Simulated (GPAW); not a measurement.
An input for GPAW 26.7.0 (GaP (P6_3mc)):

```python
import json
import numpy as np
from gpaw.mpi import world
from gpaw import GPAW

calc = GPAW('gs.gpw').fixed_density(kpts={'size': (6, 6, 4), 'gamma': True},
    nbands=103,
    convergence={'bands': 89},
    txt='nscf.txt')
calc.write('full.gpw', mode='all')
res = {}
kpts = calc.get_ibz_k_points()
res['kpts'] = kpts
res['eigenvalues'] = [calc.get_eigenvalues(kpt=k) for k in range(len(kpts))]
res['n_electrons'] = calc.get_number_of_electrons()

if world.rank == 0:
    with open('result.json', 'w') as f:
        json.dump(res, f, default=lambda x: x.tolist())
```

```sh
mpirun -n 4 gpaw python run.py
```

The stored states that it reads are on a 6×6×4 mesh. It takes space group P6_3mc (No. 186, hexagonal). The conventional cell has a = 3.842 Å, b = 3.842 Å, c = 6.333 Å, α = 90.00°, β = 90.00°, γ = 120.00°. Ga has 4 P at 2.36 to 2.37 Å nearest. P has 4 Ga at 2.36 to 2.37 Å nearest. Farther neighbours are not listed.

Estimate wall time and host memory on 4 MPI ranks of Arm Neoverse V1, shared host.

It took 23 s; on shared hardware allow 12 s to 46 s. Peak host memory was 0.75 GiB.

[Paths, hosts, dates, memory and timing lines, banners, echoed tables and standing remarks are left out of the program output.]

[Logs are printed without paths, hosts, clocks, repeated set-up lines and the standing remarks that a program may print on its own settings, such as how far it seeks lower states.]

[Runs of the session that timed out or met a known fault of the program may be left out.]

[Hosts, paths, dates, database ids (printed as entryN), source tags and the programs' standing remarks are cut or masked in the printed files.]
